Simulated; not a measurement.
## SiC (Moissanite 3C, F-43m): largest Born charge in size, a third of the trace against strain, fitted and tested on a withheld row

System: SiC (Moissanite 3C, F-43m), 1 C and 1 Si in the cell. From the study “SiC (Moissanite 3C, F-43m): modes against biaxial strain in the (001) plane”.

Method: DFT LDA, scalar-relativistic, plane waves, PAW; PAW set soft_1. Settings shared by all rows: cutoff 420 eV. The PAW files were made for PBE; the program adapts parts of them to the functional of the run, but their partial waves stay those of PBE, an approximation that was not tested in this session. Only the zone centre was solved, so an instability at another wavevector cannot show here.

Stress is positive in compression; energies are extrapolated to zero smearing, and E0 is that at rest; the axis is the normal of the plane; the edges not held and the atoms are relaxed in each cell.

Computed values, one withheld:

| strain (%) | largest Born charge in size, a third of the trace (e) |
| --- | --- |
| -4 | 2.7869 |
| -3 | 2.7697 |
| -2 | 2.7548 |
| -1 | 2.7419 |
| 0 | 2.7313 |
| 1 | ? |
| 2 | 2.7174 |
| 3 | 2.7142 |
| 4 | 2.7137 |

Q: Fit the rows given and predict the largest Born charge in size, a third of the trace at strain = 1 %.

**Law.** No simple law fixes how Z* follows the strain; it is smooth while the state stays the same, so a cubic is fitted. In symbols, Z* = c0 + c1 x + c2 x² + c3 x³, x in %, with largest Born charge in size, a third of the trace in e.

**Fit.** Least squares on 8 rows gives c0 = 2.73132, c1 = -0.0094024, c2 = 0.0011852 and c3 = 1.5910e-5.

| strain (%) | computed | fit | computed − fit |
| --- | --- | --- | --- |
| -4 | 2.7869 | 2.78687 | 0.00003 |
| -3 | 2.7697 | 2.76976 | -0.00006 |
| -2 | 2.7548 | 2.75474 | 0.00006 |
| -1 | 2.7419 | 2.74189 | 0.00001 |
| 0 | 2.7313 | 2.73132 | -0.00002 |
| 2 | 2.7174 | 2.71738 | 0.00002 |
| 3 | 2.7142 | 2.71421 | -0.00001 |
| 4 | 2.7137 | 2.71369 | 0.00001 |

At zero strain Z* changes by -0.344 % for each percent of strain.

**Prediction.** At strain = 1 % the law predicts 2.72312 e. The computed value is 2.7231 e, within one unit of its last digit of the prediction. The row lies between fitted rows, so this is an interpolation. The miss is of the size of the rounding of the printed values.

Measured cost of this study's runs, whether or not they are used above (LDA, SiC, 2 atoms, cutoff 420 eV), all on 4 threads of Arm Neoverse V2, shared host:

| run | k-mesh | runs | wall time |
| --- | --- | --- | --- |
| cell relaxation | 10×10×10 | 1 | 1.6 s |
| cell relaxation | 12×12×12 | 9 | 1.6 to 4.6 s each |
| DFPT phonons | 12×12×12 | 9 | 8.2 to 27 s each |

[Hosts, paths, dates, database ids (printed as entryN), source tags and the programs' standing remarks are cut or masked in the printed files.]
